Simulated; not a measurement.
Computed results, one entry a study.

```
Bands by layer and vacuum level of monolayer GeSe
1.0
     3.82000    0.00000    0.00000
     0.00000    4.38000    0.00000
     0.00000    0.00000   17.78382
Ge Se
2 2
Direct
  0.25000 0.40088 0.56770
  0.75000 0.90088 0.43230
  0.75000 0.99612 0.57173
  0.25000 0.49612 0.42827
# method: DFT, PBEsol, plane-wave PAW, scalar-relativistic; PAW set soft_1
# program: unnamed code
# settings of one run: cutoff 420 eV, 8×6×1 k-mesh, Fermi-Dirac occupations, smearing width 0.02 eV, photon energies (21.2, 100, 1486.7, 5950) eV, gaussian fwhm 0.6 eV, lorentzian fwhm at zero 0.05 eV, lorentzian slope 0.03 eV per eV, sample temperature 300 K, light linear, analyser angle 54.7 deg from the beam (unpolarised) or the polarisation (linear), emission gaussian fwhm 0.2 eV, DOS method Gaussian, spectral half width 0.1 eV, supercell matrix ([1, 0, 0], [0, 1, 0], [0, 0, 1]), primitive lattice ([3.82, 0.0, 0.0], [0.0, 4.38, 0.0], [0.0, 0.0, 17.78382]) Å, paw, PAW set soft 1
# cost: 2 runs, 34 s in all on 4 threads of Arm Neoverse V2, shared host (the runs of this entry)
# notes: The program’s warnings: xc potential rough in thin density. At 1486.7 eV the valence spectrum has its highest listed peaks within 13 eV at 0.9 eV (Se 4p), 2.3 eV (Se 4p), 3.5 eV (Se 4p), 7.9 eV (Ge 4s) and 12.9 eV (Se 4s), and the deeper Ge 3d line at 24.5 eV is higher still (without the spin–orbit splitting that a measurement shows). The affinity uses the Kohn–Sham gap, which is too small, so the true affinity is lower and the true ionisation potential usually higher.
# ionisation potential: 4.45 eV
# electron affinity (Kohn–Sham): 3.61 eV
```

[Logs are printed without paths, hosts, clocks, repeated set-up lines and the standing remarks that a program may print on its own settings, such as how far it seeks lower states.]

[Hosts, paths, dates, database ids (printed as entryN), source tags and the programs' standing remarks are cut or masked in the printed files.]

[Maps of the electrostatic potential energy from the program leave out the sawtooth potential of an applied field or a dipole correction, so their vacuum need not be flat; work functions include it.]
